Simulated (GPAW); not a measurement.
**PbI2: converging an optical spectrum**

Which mesh, basis and number of bands does the spectrum of PbI2 need?

Main program and level: GPAW 26.7.0; DFT, PBE, plane-wave PAW (GPAW data sets), scalar-relativistic, RPA, optical limit.

## (1) Set-up

The structure is trigonal, space group P-3m1 (No. 164). The conventional cell has a = 4.555 Å, b = 4.555 Å, c = 6.977 Å, α = 90.00°, β = 90.00°, γ = 120.00°. Pb has 6 I at 3.21 Å nearest. Nearest to I lie 3 Pb at 3.21 Å. Farther neighbours and most contacts between anions are not listed.

As a file:

```
Pb I
1.0
     4.55500    0.00000    0.00000
    -2.27750    3.94475    0.00000
     0.00000    0.00000    6.97700
Pb I
1 2
Direct
  0.00000 0.00000 0.00000
  0.66667 0.33333 0.73500
  0.33333 0.66667 0.26500
```

## (2) Ground state

First the ground state: is it a metal or has it a gap?

Input file gs.py:

```python
from ase import Atoms
from ase.dft.bandgap import bandgap
from gpaw import GPAW, PW, FermiDirac

atoms = Atoms(['Pb', 'I', 'I'],
              cell=[[4.554999999978, 0.000000000000, 0.000000000000],
                    [-2.277499999989, 3.944745714219, 0.000000000000],
                    [0.000000000000, 0.000000000000, 6.977000000000]],
              scaled_positions=[[0.000000000000, 0.000000000000, 0.000000000000],
                                [0.666666666667, 0.333333333333, 0.735000000000],
                                [0.333333333333, 0.666666666667, 0.265000000000]],
              pbc=[True, True, True])
atoms.calc = GPAW(mode=PW(500), xc='PBE', kpts={'size': (6, 6, 4), 'gamma': True},
                  occupations=FermiDirac(0.05), maxiter=150, txt='gs.txt')
print('energy (eV)', atoms.get_potential_energy())
print('Fermi level (eV)', atoms.calc.get_fermi_level())
print('valence electrons', atoms.calc.get_number_of_electrons())
print('gap (eV)', bandgap(atoms.calc, output=None)[0])
print('direct gap (eV)', bandgap(atoms.calc, direct=True, output=None)[0])
atoms.calc.write('gs.gpw')
```

Command:

```
$ OMP_NUM_THREADS=1 python gs.py
```

Numbers of over 12 decimals in the logs are rounded to 6 here.

Output:

```text
__  _  _
 | _ |_)|_||  |
 |__||  | ||/\| - 26.7.0

Versions:
  Python: 3.12.14
  ASE:    3.29.0
  Numpy:  2.5.5
  Scipy:  1.18.1
  Libxc:  7.0.0

Input parameters:
  mode=PW(ecut=500.0),
  kpts=MonkhorstPack(size=(6, 6, 4), gamma=True),
  maxiter=150,
  occupations=Occupations(name='fermi-dirac', width=0.05, fixmagmom=False),
  xc=XC(name='PBE')

Diagonalizing LCAO Hamiltonian
Converting LCAO to pw mode

             I
[...]
|          6 |        -8.756 |     2.000 |
|          7 |        -4.128 |     2.000 |
[...]
|         15 |         6.051 |     0.000 |
|         16 |         6.051 |     0.000 |

Gap: 2.196 eV
Transition (v -> c):
  (s=0, k=2, n=13, [0.00, 0.00, 0.50]) -> (s=0, k=2, n=14, [0.00, 0.00, 0.50])
No difference between direct/indirect transitions

--- standard output ---
energy (eV) -8.740040
Fermi level (eV) 3.976965
valence electrons 28.0
gap (eV) 2.195659
direct gap (eV) 2.195659
[key lines of the parts left out:]
Converged in 9 steps
Free energy:      -8.740040
dipole moment: (-9.638103, -16.693684, -29.525815)  # |e|*Ang
```

Elapsed: 21 s, on 1 thread of Arm Neoverse V1, shared host; peak memory 0.18 GiB.

There is a gap, 2.20 eV on this mesh (points off the mesh can give less), so no carriers' term is needed.

## (3) Bands for the response

At the fixed density, many empty bands are solved on the mesh of the response, since the spectrum sums over them.

Input file nscf.py:

```python
from ase.dft.bandgap import bandgap
from gpaw import GPAW, FermiDirac

calc = GPAW('gs.gpw').fixed_density(kpts={'size': (9, 9, 5), 'gamma': True}, nbands=114, convergence={'bands': 108},
                                    occupations=FermiDirac(0.001), txt='nscf.txt')
print('gap (eV)', bandgap(calc, output=None)[0])
print('direct gap (eV)', bandgap(calc, direct=True, output=None)[0])
print('top band over the Fermi level (eV)', min(calc.get_eigenvalues(kpt=k)[107] for k in range(len(calc.get_ibz_k_points()))) - calc.get_fermi_level())
calc.write('full.gpw', mode='all')
```

Command:

```
$ OMP_NUM_THREADS=1 python nscf.py
```

Output:

```text
Diagonalizing LCAO Hamiltonian
Converting LCAO to pw mode
convergence criteria:
- Maximum integral of absolute [eigenst]ate change: 4e-08 eV^2 / valence electron
maximum number of iterations: 150

SCF iterations
|iter     |      energy | eigst |  dens |
|iter:   1||             | +4.09 |       |
|iter:   2||             | +2.92 |       |
|iter:   3||             | +2.02 |       |
[...]
|iter:  25||             | -7.09 |       |
|iter:  26||             | -7.34 |       |
|iter:  27||             | -7.47c|       |
SCF steps: 27
  __  _  _
 | _ |_)|_||  |
 |__||  | ||/\| - 26.7.0

Versions:
  Python: 3.12.14
  ASE:    3.29.0
  Numpy:  2.5.5
  Scipy:  1.18.1
  Libxc:  7.0.0

Input parameters:
  mode=PW(ecut=500.0),
  convergence={'bands': 108},
  gpts=array([24, 24, 36]),
  kpts=MonkhorstPack(size=(9, 9, 5), gamma=True),
  maxiter=150,
  nbands=114,
  occupations=Occupations(name='fermi-dirac', width=0.001, fixmagmom=False),
  parallel={},
  xc=XC(name='PBE')

--- standard output ---
gap (eV) 2.266499
direct gap (eV) 2.266499
top band over the Fermi level (eV) 41.357387
```

Wall time 15 min (1 thread); peak memory 0.49 GiB.

## (4) Dielectric function, RPA

Transitions between filled and empty bands, summed over the zone, give the optical response, so mesh, band count and broadening shape it.

The induced potential is part of this response.

Input file df.py:

```python
from gpaw.response.df import DielectricFunction

df = DielectricFunction('full.gpw', frequencies={'type': 'nonlinear', 'domega0': 0.03, 'omega2': 8},
                        ecut=60,
                        eta=0.15,
                        nbands=108,
                        txt='df.txt')
for direction in ['x']:
    df.get_dielectric_function(xc='RPA', direction=direction, filename=f'df_{direction}.csv')
```

Command:

```
$ OMP_NUM_THREADS=1 python df.py
```

Output:

```text
Using integrator: PointIntegrator
NonLinearFrequencyDescriptor(from 0.000 to 61.537 eV, 491 points)
Nonperiodic BCs:  [False False False]
Using integrator: PointIntegrator
NonLinearFrequencyDescriptor(from 0.000 to 61.537 eV, 491 points)
Nonperiodic BCs:  [False False False]

Calculating chi0 body with:
    Ground state adapter containing:
    Number of spins: 1
    Number of kpoints: 405
    Number of irreducible kpoints: 50
    Number of completely occupied states: 14
    Number of partially occupied states: 14

    Linear response parametrization:
    q_c: [0.0, 0.0, 0.0]
[...]
Calculating chi0 optical extensions with:
    Ground state adapter containing:
    Number of spins: 1
    Number of kpoints: 405
    Number of irreducible kpoints: 50
    Number of completely occupied states: 14
    Number of partially occupied states: 14

    Linear response parametrization:
    Number of frequency points: 491
    Planewave cutoff: 60.0
    Number of bands: 108
    Number of planewaves: 135
    Broadening (eta): 0.15
Integrating chi0 head and wings.

Symmetries of q_c:
    Direct symmetries (Uq -> q): 12
    Indirect symmetries (TUq -> q): 0
In total 12 allowed symmetries.

50 groups of equivalent kpoints. 87.654321% reduction.

Integral kind: spectral function wings
```

The job ended after 67 s (1 thread; peak memory 0.68 GiB).

Values under the direct gap are tails of Lorentzian lines. Im ε, E ∥ x against photon energy; read off at these points:

```
photon energy (eV)  Im ε, E ∥ x
              0.00            0
              0.50       0.0428
              1.00       0.0954
              1.50        0.174
              2.00        0.327
              2.50        0.833
              3.00         3.31
              3.50         10.6
              4.00         13.1
              4.24         13.7
              4.50         11.3
              5.00         6.08
              5.50         3.85
              6.00         2.29
              6.50         1.73
              7.00         1.36
              7.50         2.44
              7.79         2.99
              8.00         2.78
              8.50         2.09
              9.00         1.99
              9.50         1.81
             10.00         1.61
             10.50         1.55
             11.00         1.52
             11.50         1.48
             12.00         1.78
             12.50         1.16
             13.00        0.861
             13.50        0.649
             14.00        0.562
             14.50        0.503
```

The Im ε, E ∥ x has its highest peak at 4.24 eV. 

## (5) K-mesh of the sum at mesh points

A plain sum over mesh points converges slowly, because sharp features of the joint density of states are sampled at few places.

df.py: that of step 4 with these lines changed.

```diff
@@ -5,3 +5,3 @@
                         eta=0.15,
-                        nbands=108,
+                        nbands=72,
                         txt='df.txt')
```

Each run of this series follows a band step on its own mesh, and only the first axis is run.

```
k-mesh of the sum at mesh points  electronic dielectric constant ε∞ along x  against the last (%)  curve against the last (%)     time  memory (GiB)
                           6×6×2                                      6.277                 +0.47                        10.9  2.6 min          0.64
                           6×6×3                                      6.274                 +0.43                         8.3  3.1 min          0.64
                           6×6×4                                      6.275                 +0.45                         7.7  4.4 min          0.64
                           9×9×5                                      6.247                 +0.00                         0.0   16 min          0.68
```

The curve's departure is the area between Im ε of a run and of the last, over the area under the last, as far as both reach. Times are for 1 thread of Arm Neoverse V1, shared host, the bands' step included.

The runs together. Table of Im ε by photon energy; read off at these points:

```
photon energy (eV)   6×6×2   6×6×4   9×9×5
              0.00       0       0       0
              0.50  0.0433  0.0434  0.0428
              1.00  0.0964  0.0966  0.0954
              1.50   0.176   0.177   0.174
              2.00   0.328   0.333   0.327
              2.50   0.761   0.834   0.833
              3.00    4.09    3.43    3.31
              3.50    11.4    11.9    10.6
              3.68    15.2    13.6    11.3
              4.00    11.2    11.9    13.1
              4.24    11.2    12.4    13.7
              4.50    10.2    10.0    11.3
              5.00    8.62    7.57    6.08
              5.50    3.47    4.17    3.85
              6.00    2.31    2.46    2.29
              6.50    1.84    1.72    1.73
              7.00    1.18    1.21    1.36
              7.50    2.14    2.23    2.44
              7.79    3.28    3.18    2.99
              8.00    2.76    2.83    2.78
              8.50    2.07    1.98    2.09
              9.00    2.13    2.07    1.99
              9.50    1.89    1.86    1.81
             10.00    1.58    1.61    1.61
             10.50    1.56    1.46    1.55
             11.00    1.37    1.46    1.52
             11.50    1.64    1.55    1.48
             12.00    1.73    1.83    1.78
             12.50    1.25    1.21    1.16
             13.00   0.927   0.886   0.861
             13.50   0.602   0.668   0.649
             14.00   0.530   0.510   0.562
             14.50   0.573   0.512   0.503
```

Even the cheapest run, 6×6×2, lies within 1 % of the last. The curve still moves by 8 % between the last two runs.

## (6) Number of bands

Each empty band adds transitions at higher energy and a little to the static response.

df.py: that of step 5 with these lines changed.

```diff
@@ -5,3 +5,3 @@
                         eta=0.15,
-                        nbands=72,
+                        nbands=22,
                         txt='df.txt')
```

The other runs of the series differ from it in this setting alone.

```
number of bands  electronic dielectric constant ε∞ along x  against the last (%)    time  memory (GiB)
       22 bands                                      6.125                 -1.96  15 min          0.57
       28 bands                                      6.189                 -0.93  15 min          0.59
       42 bands                                      6.215                 -0.51  15 min          0.62
       70 bands                                      6.239                 -0.14  15 min          0.65
      108 bands                                      6.247                 +0.00  16 min          0.68
```

Times are for 1 thread of Arm Neoverse V1, shared host, the bands' step included.

The runs together. The Im ε by photon energy; read off at these points:

```
photon energy (eV)  22 bands  42 bands  108 bands
              0.00         0         0          0
              0.20    0.0165    0.0165     0.0167
              0.40    0.0335    0.0335     0.0339
              0.60    0.0516    0.0517     0.0522
              0.80    0.0716    0.0717     0.0724
              1.00    0.0942    0.0944     0.0954
              1.20     0.121     0.121      0.122
              1.40     0.153     0.153      0.155
              1.60     0.194     0.194      0.196
              1.80     0.247     0.248      0.251
              2.00     0.321     0.323      0.327
              2.20     0.434     0.437      0.443
              2.40     0.636     0.641      0.650
              2.60      1.07      1.08       1.10
              2.80      1.76      1.78       1.81
              3.00      3.22      3.25       3.31
              3.20      5.91      6.00       6.12
              3.40      8.74      8.88       9.07
              3.60      10.9      11.1       11.3
              3.80      11.3      11.4       11.6
              4.00      12.7      12.9       13.1
              4.20      13.4      13.5       13.7
              4.24      13.5      13.6       13.7
              4.40      12.8      12.8       12.8
```

From 28 bands on, the result stays within 1 % of the last run, at 95 % of its time.

## (7) Local-field cutoff

This series holds local fields. The dielectric matrix grows with this cutoff, and its cost grows faster.

Input file df.py:

```python
from gpaw.response.df import DielectricFunction

df = DielectricFunction('full.gpw', frequencies={'type': 'nonlinear', 'domega0': 0.03, 'omega2': 8},
                        ecut=10,
                        eta=0.15,
                        nbands=108,
                        txt='df.txt')
for direction in ['x']:
    df.get_dielectric_function(xc='RPA', direction=direction, filename=f'df_{direction}.csv')
```

The other runs of the series differ from it in this setting alone.

```
local-field cutoff  electronic dielectric constant ε∞ along x  against the last (%)  main peak (eV)  curve against the last (%)    time  memory (GiB)
             10 eV                                      7.256                +16.81            4.04                        27.2  16 min          0.29
             20 eV                                       6.46                 +4.00            4.05                        11.9  16 min           0.3
             40 eV                                      6.377                 +2.65            4.07                         6.9  16 min          0.37
             60 eV                                      6.247                 +0.57            4.24                         1.3  16 min          0.68
            100 eV                                      6.214                 +0.04            4.25                         0.1  16 min           2.3
            150 eV                                      6.212                 +0.00            4.25                         0.0  18 min           6.6
```

Times are for 1 thread of Arm Neoverse V1, shared host, the bands' step included.

The runs together. The Im ε by photon energy; read off at these points:

```
photon energy (eV)   10 eV   60 eV  150 eV
              0.00       0       0       0
              0.50  0.0526  0.0428  0.0423
              1.00   0.117  0.0954  0.0941
              1.50   0.216   0.174   0.172
              2.00   0.408   0.327   0.322
              2.50    1.04   0.833   0.820
              3.00    4.29    3.31    3.25
              3.50    14.2    10.6    10.4
              4.00    16.5    13.1    12.8
              4.24    16.0    13.7    13.5
              4.50    11.5    11.3    11.3
              5.00    5.72    6.08    6.18
              5.50    3.35    3.85    3.96
              6.00    2.22    2.29    2.35
              6.50    2.29    1.73    1.74
              7.00    2.07    1.36    1.35
              7.50    4.54    2.44    2.42
              7.61    4.86    2.78    2.76
              8.00    3.88    2.78    2.77
              8.50    3.02    2.09    2.08
              9.00    2.77    1.99    1.98
              9.50    2.56    1.81    1.80
             10.00    2.55    1.61    1.61
             10.50    2.38    1.55    1.55
             11.00    2.22    1.52    1.51
             11.50    1.74    1.48    1.47
             12.00    1.19    1.78    1.78
             12.50   0.921    1.16    1.16
             13.00   0.742   0.861   0.863
             13.50   0.629   0.649   0.650
             14.00   0.595   0.562   0.562
             14.50   0.599   0.503   0.502
```

From 60 eV on, the result stays within 1 % of the last run, at 86 % of its time. The whole curve is within 5 % from 60 eV on.

## (8) Outcome

```json
{
 "k-mesh of the sum at mesh points": "6×6×2 (6.277, 2.6 min)",
 "number of bands": "28 bands (6.189, 15 min)",
 "local-field cutoff": "60 eV (6.247, 16 min)"
}
```

In words: Settings that hold the static response within 1 %: local-field cutoff: 60 eV; number of bands: 28 bands; k-mesh of the sum at mesh points: 6×6×2. The static response is most sensitive to the local-field cutoff, where the cheapest run is off by 16.8 %. For the whole curve within 5 %: local-field cutoff: 60 eV. Converging each setting alone doesn't prove that they hold together. Convergence concerns the numerics only. Excitons and phonon-assisted transitions are missing; PBE gaps are as a rule too small, which pulls the onset down and ε∞ up, while the missing spin-orbit coupling works the other way with such heavy atoms. Spin-orbit coupling is left out although heavy atoms are present. The sum runs over mesh points, so small or evenly spaced maxima can still be ripples of the mesh.

[Machine, clock and banner lines and Python warnings are left out of the logs.]

[Logs are printed without paths, hosts, clocks, repeated set-up lines and the standing remarks that a program may print on its own settings, such as how far it seeks lower states.]

[Hosts, paths, dates, database ids (printed as entryN), source tags and the programs' standing remarks are cut or masked in the printed files.]
